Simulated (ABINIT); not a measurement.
**Completion of the band sum in GW: CaS (Oldhamite)**

Wanted: gap and time of CaS (Oldhamite) with truncated and completed band sums.

Method: PBE and many-body steps on it, plane waves, in ABINIT 10.8.3.

The database entry behind the starting cell differs from later determinations by our own check (0.1 to 0.3 % short, probably kX units), so it need not match the best structure at ambient conditions.

## Step 1: Set-up

Symmetry: Fm-3m, No. 225, cubic system. The conventional cell has a = 5.686 Å, b = 5.686 Å, c = 5.686 Å, α = 90.00°, β = 90.00°, γ = 90.00°. Nearest to Ca lie 6 S at 2.84 Å. Nearest to S lie 6 Ca at 2.84 Å. Farther neighbours and most contacts between anions are not listed.

Structure file:

```cif
data_structure
_symmetry_space_group_name_H-M 'Fm-3m'
_symmetry_Int_Tables_number 225
_cell_length_a 5.6860
_cell_length_b 5.6860
_cell_length_c 5.6860
_cell_angle_alpha 90.000
_cell_angle_beta 90.000
_cell_angle_gamma 90.000
_cell_volume 183.83
loop_
_atom_site_label
_atom_site_type_symbol
_atom_site_symmetry_multiplicity
_atom_site_Wyckoff_symbol
_atom_site_fract_x
_atom_site_fract_y
_atom_site_fract_z
_atom_site_occupancy
Ca1 Ca 4 a 0.00000 0.00000 0.00000 1
S1 S 4 b 0.50000 0.00000 0.00000 1
```

The cell and positions come from the Crystallography Open Database and are kept as given unless a step says otherwise.

## Step 2: Empty states on the mesh, 6×6×6 mesh, 207 bands

This step: ABINIT 10.8.3; DFT, PBE, plane waves, norm-conserving pseudopotentials.

The sums over transitions need many empty states on a uniform mesh; this step solves for them.

Input file run.abi:

```
acell 3*1.0 Angstrom
rprim 
  -0.000000000000 2.843000000000 2.843000000000
  2.843000000000 -0.000000000000 2.843000000000
  2.843000000000 2.843000000000 -0.000000000000
ntypat 2
znucl 20 16
natom 2
typat 1 2
xred 
  0.000000000000 0.000000000000 0.000000000000
  0.500000000000 0.500000000000 0.500000000000
pp_dirpath "pseudos"
pseudos "Ca.upf, S.upf"
ecut 28
ngkpt 6 6 6
nshiftk 1
shiftk 0 0 0
kptopt 1
chksymbreak 0
irdden 1
istwfk *1
nband 207
prtvol 0
optdriver 6
gwr_task "HDIAGO"
paral_kgb 0
occopt 1
indata_prefix "in"
outdata_prefix "out"
tmpdata_prefix "tmp"
```

Launch:

```sh
OMP_NUM_THREADS=1 mpirun -n 4 abinit run.abi > log
```

What it wrote:

```text
.Version 10.8.3 of ABINIT. v10.8.2 released Aug 2026.

 Symmetries : space group Fm -3 m (#225); Bravais cF (face-center cubic)
[... echo of the input left out ...]
== DATASET  1 ==================================================================
-   mpi_nproc: 4, omp_nthreads: 1 (-1 if OMP is not activated)

--- !DatasetInfo
iteration_state: {dtset: 1, }
dimensions: {natom: 2, nkpt: 16, mband: 207, nsppol: 1, nspinor: 1, nspden: 1, mpw: 2210, }
cutoff_energies: {ecut:  28.0, pawecutdg:  -1.0, }
[...]
Indirect band gap semiconductor
 Fundamental gap:     2.353 (eV)
   VBM:     4.216 (eV) at k: [ 0.0000E+00,  0.0000E+00,  0.0000E+00]
   CBM:     6.569 (eV) at k: [ 5.0000E-01,  5.0000E-01,  0.0000E+00]
 Direct gap:         3.162 (eV) at k: [ 5.0000E-01,  5.0000E-01,  0.0000E+00]

== END DATASET(S) ==============================================================
================================================================================

 -outvars: echo values of variables after computation  --------
           etotal      0.0000000000E+00
            nband         207
             nkpt          16
          spgroup         225
 [... the other variables as echoed above ...]

 Calculation completed.
```

It took 43 s on 4 MPI ranks of Arm Neoverse V1, shared host; peak memory 1.3 GiB; 2.9 min of CPU time.

Numbers from this step:

* gap: 2.353 eV
* k of the valence top: 0, 0, 0
* k of the conduction bottom: 0.5, 0.5, 0
* least direct gap: 3.162 eV
* k points computed: 16
* lowest point of the top converged band, above the valence top: 136.4344 eV

On this mesh the gap is 2.353 eV.

The density comes from a self-consistent run that is not shown.

## Step 3: Screening, 6×6×6 mesh, 199 bands, screening to 228.6 eV

The RPA dielectric matrix is built and inverted for each q.

This step: RPA screening on PBE, plane waves, norm-conserving pseudopotentials.

run.abi: that of step 2 with these lines changed.

```diff
@@ -20,10 +20,11 @@
 chksymbreak 0
-irdden 1
 istwfk *1
-nband 207
-prtvol 0
-optdriver 6
-gwr_task "HDIAGO"
-paral_kgb 0
 occopt 1
+irdwfk 1
+optdriver 3
+nband 199
+ecuteps 8.4
+inclvkb 2
+awtr 1
+symchi 1
 indata_prefix "in"
```

What it wrote:

```text
.Version 10.8.3 of ABINIT. v10.8.2 released Aug 2026.

 Symmetries : space group Fm -3 m (#225); Bravais cF (face-center cubic)
[... echo of the input left out ...]
== DATASET  1 ==================================================================
-   mpi_nproc: 4, omp_nthreads: 1 (-1 if OMP is not activated)

--- !DatasetInfo
iteration_state: {dtset: 1, }
dimensions: {natom: 2, nkpt: 16, mband: 199, nsppol: 1, nspinor: 1, nspden: 1, mpw: 2210, }
cutoff_energies: {ecut:  28.0, pawecutdg:  -1.0, }
electrons: {nelect:   1.60000000E+01, charge:   0.00000000E+00, occopt:   1.00000000E+00, tsmear:   1.00000000E-02, }

 SCREENING: Calculation of the susceptibility and dielectric matrices

 Based on a program developped by R.W. Godby, V. Olevano, G. Onida, and L. Reining.
 Incorporated in ABINIT by V. Olevano, G.-M. Rignanese, and M. Torrent.
.Using double precision arithmetic ; gwpc =  8

[... cell and pseudopotentials left out ...]
--------------------------------------------------------------------------------

 ==== K-mesh for the wavefunctions ====
 Number of points in the irreducible wedge :    16
[... list of points left out ...]
 Together with 48 symmetry operations and time-reversal symmetry
 yields   216 points in the full Brillouin Zone.

 ==== Q-mesh for the screening function ====
 Number of points in the irreducible wedge :    16
[... list of points left out ...]
 Together with 48 symmetry operations and time-reversal symmetry
 yields   216 points in the full Brillouin Zone.

 setmesh: FFT mesh size selected  =    27x   27x   27
          total number of points  =        19683

 vcoul_init : cutoff-mode = AUXILIARY_FUNCTION
 q-points for optical limit:   1
     1)      0.000010    0.000020    0.000030

- screening: taking advantage of time-reversal symmetry
- Maximum band index for partially occupied states nbvw = 8
- Remaining bands to be divided among processors   nbcw = 191
- Number of bands treated by each node ~47

 Number of electrons calculated from density =   16.0000; Expected =   16.0000
 average of density, n =  0.051590
 r_s =    1.6664
 omega_plasma =   21.9097 [eV]

 calculating chi0 at frequencies [eV] :
  1    0.000000E+00    0.000000E+00
  2    0.000000E+00    2.190973E+01

--------------------------------------------------------------------------------
  q-point number  1        q = ( 0.000000, 0.000000, 0.000000) [r.l.u.]
--------------------------------------------------------------------------------
[... chi0 elements left out ...]
 For q-point:  0.000010 0.000020 0.000030
  dielectric constant =   4.7054
  dielectric constant without local fields =   5.5360

  Average fulfillment of the sum rule on Im[epsilon] for q-point    1 :     82.76  [%]
[... wings left out ...]
  q-point number  2        q = ( 0.166667, 0.000000, 0.000000) [r.l.u.]
--------------------------------------------------------------------------------
[... chi0 elements left out ...]
  Average fulfillment of the sum rule on Im[epsilon] for q-point    2 :     85.94  [%]

 [... 14 further q-points ...]
```

Elapsed: 5.3 min, on 4 MPI ranks; peak memory 1.7 GiB; 21 min of CPU time.

This step gave:

| Item | Value |
| --- | --- |
| ε∞ with local fields, on this mesh, along the program's q direction | 4.705 |
| the same without local fields | 5.536 |
| plasma frequency | 21.91 eV |
| plane waves in the screening matrix | 339 |

Local fields lower ε∞ by 15 %.

## Step 4: 199 bands

The self-energy is evaluated for the states that the input lists, and the levels follow from it, in one-shot runs by the linearised quasiparticle equation.

This step: G0W0 on PBE, plane waves, norm-conserving pseudopotentials.

run.abi: that of step 3 with these lines changed.

```diff
@@ -23,8 +23,17 @@
 irdwfk 1
-optdriver 3
+optdriver 4
 nband 199
+gwcalctyp 0
+ecutsigx 28
+symsigma 1
+nkptgw 2
+kptgw 
+  0.0000000000 0.0000000000 0.0000000000
+  0.5000000000 0.5000000000 0.0000000000
+bdgw 
+  6 11
+  7 10
 ecuteps 8.4
-inclvkb 2
-awtr 1
-symchi 1
+irdscr 1
+ppmodel 1
 indata_prefix "in"
```

What it wrote:

```text
.Version 10.8.3 of ABINIT. v10.8.2 released Aug 2026.

 Symmetries : space group Fm -3 m (#225); Bravais cF (face-center cubic)
[... echo of the input left out ...]
== DATASET  1 ==================================================================
-   mpi_nproc: 4, omp_nthreads: 1 (-1 if OMP is not activated)

--- !DatasetInfo
iteration_state: {dtset: 1, }
dimensions: {natom: 2, nkpt: 16, mband: 199, nsppol: 1, nspinor: 1, nspden: 1, mpw: 2210, }
cutoff_energies: {ecut:  28.0, pawecutdg:  -1.0, }
electrons: {nelect:   1.60000000E+01, charge:   0.00000000E+00, occopt:   1.00000000E+00, tsmear:   1.00000000E-02, }

 SIGMA: Calculation of the GW corrections

 Based on a program developped by R.W. Godby, V. Olevano, G. Onida, and L. Reining.
 Incorporated in ABINIT by V. Olevano, G.-M. Rignanese, and M. Torrent.
.Using double precision arithmetic ; gwpc =  8

[... cell and pseudopotentials left out ...]
--------------------------------------------------------------------------------

 ==== K-mesh for the wavefunctions ====
 Number of points in the irreducible wedge :    16
[... list of points left out ...]
 Together with 48 symmetry operations and time-reversal symmetry
 yields   216 points in the full Brillouin Zone.

 ==== Q-mesh for screening function ====
 Number of points in the irreducible wedge :    16
[... list of points left out ...]
 Together with 48 symmetry operations and time-reversal symmetry
 yields   216 points in the full Brillouin Zone.

 vcoul_init : cutoff-mode = AUXILIARY_FUNCTION
 q-points for optical limit:   1
     1)      0.000010    0.000020    0.000030
 setmesh: FFT mesh size selected  =    40x   40x   40
          total number of points  =        64000

 Number of electrons calculated from density =   16.0000; Expected =   16.0000
 average of density, n =  0.051590
 r_s =    1.6664
 omega_plasma =   21.9097 [eV]

 === KS Band Gaps ===
  >>>> For spin  1
   Minimum direct gap =   3.1624 [eV], located at k-point      :   0.5000  0.5000  0.0000
   Fundamental gap    =   2.3533 [eV], Top of valence bands at :   0.0000  0.0000  0.0000
                                       Bottom of conduction at :   0.5000  0.5000  0.0000
 SIGMA fundamental parameters:
 PLASMON POLE MODEL  1
 number of plane-waves for SigmaX                 2133
 number of plane-waves for SigmaC and W            339
 number of plane-waves for wavefunctions          2133
 number of bands                                   199
 number of independent spin polarizations            1
 number of spinorial components                      1
 number of k-points in IBZ                          16
 number of q-points in IBZ                          16
 number of symmetry operations                      48
 number of k-points in BZ                          216
 number of q-points in BZ                          216
 number of frequencies for dSigma/dE                 9
 frequency step for dSigma/dE [eV]                0.25
 number of omega for Sigma on real axis              0
 max omega for Sigma on real axis  [eV]           0.00
 zcut for avoiding poles [eV]                     0.10

 EPSILON^-1 parameters (SCR file):
 dimension of the eps^-1 matrix on file            339
 dimension of the eps^-1 matrix used               339
 number of plane-waves for wavefunctions          2133
 number of bands                                   199
 number of q-points in IBZ                          16
 number of frequencies                               2
 number of real frequencies                          1
 number of imag frequencies                          1

 matrix elements of self-energy operator (all in [eV])

 Perturbative Calculation

--- !SelfEnergy_ee
iteration_state: {dtset: 1, }
kpoint     : [   0.000,    0.000,    0.000, ]
spin       : 1
KS_gap     :    4.163
QP_gap     :    6.575
Delta_QP_KS:    2.412
data: !SigmaeeData |
     Band     E0 <VxcDFT>   SigX SigC(E0)      Z dSigC/dE  Sig(E)    E-E0       E
        6   4.216 -13.121 -16.165   1.508   0.782  -0.279 -14.322  -1.201   3.015
        7   4.216 -13.121 -16.165   1.508   0.782  -0.279 -14.322  -1.201   3.015
        8   4.216 -13.121 -16.165   1.508   0.782  -0.279 -14.322  -1.201   3.015
        9   8.379 -12.202  -6.230  -4.474   0.809  -0.236 -10.991   1.212   9.590
       10   8.379 -12.202  -6.230  -4.474   0.809  -0.236 -10.991   1.212   9.590
       11   8.379 -12.202  -6.230  -4.474   0.809  -0.236 -10.991   1.212   9.590

--- !SelfEnergy_ee
iteration_state: {dtset: 1, }
kpoint     : [   0.500,    0.500,    0.000, ]
spin       : 1
KS_gap     :    3.162
QP_gap     :    5.179
Delta_QP_KS:    2.017
data: !SigmaeeData |
     Band     E0 <VxcDFT>   SigX SigC(E0)      Z dSigC/dE  Sig(E)    E-E0       E
        7   3.407 -12.647 -16.072   1.776   0.780  -0.283 -13.932  -1.286   2.121
        8   3.407 -12.647 -16.072   1.776   0.780  -0.283 -13.932  -1.286   2.121
        9   6.569 -10.205  -5.492  -3.820   0.819  -0.221  -9.474   0.731   7.300
       10   9.816 -15.060  -8.148  -4.760   0.801  -0.249 -13.336   1.723  11.539

== END DATASET(S) ==============================================================
================================================================================

 -outvars: echo values of variables after computation  --------
           etotal      0.0000000000E+00
            nband         199
             nkpt          16
          spgroup         225
 [... the other variables as echoed above ...]

 Calculation completed.
```

The job ended after 61 s (4 MPI ranks; peak memory 1.9 GiB).

This step gave:

| Quantity | Value |
| --- | --- |
| G0W0 gap on the points computed | 4.285 eV |
| starting gap on the mesh | 2.353 eV |
| k of the valence top | 0, 0, 0 |
| k of the conduction bottom | 0.5, 0.5, 0 |
| Z at the valence top | 0.782 |
| Z at the conduction bottom | 0.819 |
| least direct G0W0 gap on the computed points | 5.179 eV |

The gap on the mesh goes from 2.35 eV to 4.29 eV, a correction of +1.93 eV.

## Step 5: Screening, 6×6×6 mesh, 25 bands, screening to 228.6 eV

This step: RPA screening on PBE, plane waves, norm-conserving pseudopotentials.

run.abi: that of step 4 with these lines changed.

```diff
@@ -23,17 +23,8 @@
 irdwfk 1
-optdriver 4
-nband 199
-gwcalctyp 0
-ecutsigx 28
-symsigma 1
-nkptgw 2
-kptgw 
-  0.0000000000 0.0000000000 0.0000000000
-  0.5000000000 0.5000000000 0.0000000000
-bdgw 
-  6 11
-  7 10
+optdriver 3
+nband 25
 ecuteps 8.4
-irdscr 1
-ppmodel 1
+inclvkb 2
+awtr 1
+symchi 1
 indata_prefix "in"
```

What it wrote:

```text
.Version 10.8.3 of ABINIT. v10.8.2 released Aug 2026.

 Symmetries : space group Fm -3 m (#225); Bravais cF (face-center cubic)
[... echo of the input left out ...]
== DATASET  1 ==================================================================
-   mpi_nproc: 4, omp_nthreads: 1 (-1 if OMP is not activated)

--- !DatasetInfo
iteration_state: {dtset: 1, }
dimensions: {natom: 2, nkpt: 16, mband: 25, nsppol: 1, nspinor: 1, nspden: 1, mpw: 2210, }
cutoff_energies: {ecut:  28.0, pawecutdg:  -1.0, }
electrons: {nelect:   1.60000000E+01, charge:   0.00000000E+00, occopt:   1.00000000E+00, tsmear:   1.00000000E-02, }

 SCREENING: Calculation of the susceptibility and dielectric matrices

 Based on a program developped by R.W. Godby, V. Olevano, G. Onida, and L. Reining.
 Incorporated in ABINIT by V. Olevano, G.-M. Rignanese, and M. Torrent.
.Using double precision arithmetic ; gwpc =  8

[... cell and pseudopotentials left out ...]
--------------------------------------------------------------------------------

 ==== K-mesh for the wavefunctions ====
 Number of points in the irreducible wedge :    16
[... list of points left out ...]
 Together with 48 symmetry operations and time-reversal symmetry
 yields   216 points in the full Brillouin Zone.

 ==== Q-mesh for the screening function ====
 Number of points in the irreducible wedge :    16
[... list of points left out ...]
 Together with 48 symmetry operations and time-reversal symmetry
 yields   216 points in the full Brillouin Zone.

 setmesh: FFT mesh size selected  =    27x   27x   27
          total number of points  =        19683

 vcoul_init : cutoff-mode = AUXILIARY_FUNCTION
 q-points for optical limit:   1
     1)      0.000010    0.000020    0.000030

- screening: taking advantage of time-reversal symmetry
- Maximum band index for partially occupied states nbvw = 8
- Remaining bands to be divided among processors   nbcw = 17
- Number of bands treated by each node ~4

 Number of electrons calculated from density =   16.0000; Expected =   16.0000
 average of density, n =  0.051590
 r_s =    1.6664
 omega_plasma =   21.9097 [eV]

 calculating chi0 at frequencies [eV] :
  1    0.000000E+00    0.000000E+00
  2    0.000000E+00    2.190973E+01

--------------------------------------------------------------------------------
  q-point number  1        q = ( 0.000000, 0.000000, 0.000000) [r.l.u.]
--------------------------------------------------------------------------------
[... chi0 elements left out ...]
 For q-point:  0.000010 0.000020 0.000030
  dielectric constant =   4.6635
  dielectric constant without local fields =   5.5236

  Average fulfillment of the sum rule on Im[epsilon] for q-point    1 :     35.18  [%]
[... wings left out ...]
  q-point number  2        q = ( 0.166667, 0.000000, 0.000000) [r.l.u.]
--------------------------------------------------------------------------------
[... chi0 elements left out ...]
  Average fulfillment of the sum rule on Im[epsilon] for q-point    2 :     69.21  [%]

 [... 14 further q-points ...]
```

Wall time 33 s (4 MPI ranks); peak memory 0.64 GiB; 2.2 min of CPU time.

Numbers from this step:

```yaml
eps_infinity_with_local_fields_on_this_mesh_along_the_program_s_q_direction: 4.663
the_same_without_local_fields: 5.524
plasma_frequency: 21.91 eV
plane_waves_in_the_screening_matrix: 339
```

(Continued in part 2 of 2.)

[Paths, hosts, dates, memory and timing lines, banners, echoed tables and standing remarks are left out of the program output.]

[Logs are printed without paths, hosts, clocks, repeated set-up lines and the standing remarks that a program may print on its own settings, such as how far it seeks lower states.]

[Runs of the session that timed out or met a known fault of the program may be left out.]

[Hosts, paths, dates, database ids (printed as entryN), source tags and the programs' standing remarks are cut or masked in the printed files.]

[G0W0 gaps are taken among the corrected bands and points alone; a level outside them can change the order at an edge.]

[Where the unnamed code stands beside ABINIT at settings called matched, ABINIT's density can come from a denser mesh and the files from another edition; pairs whose starting gaps differed by over 0.03 eV were left out, so agreement reads better than it is.]
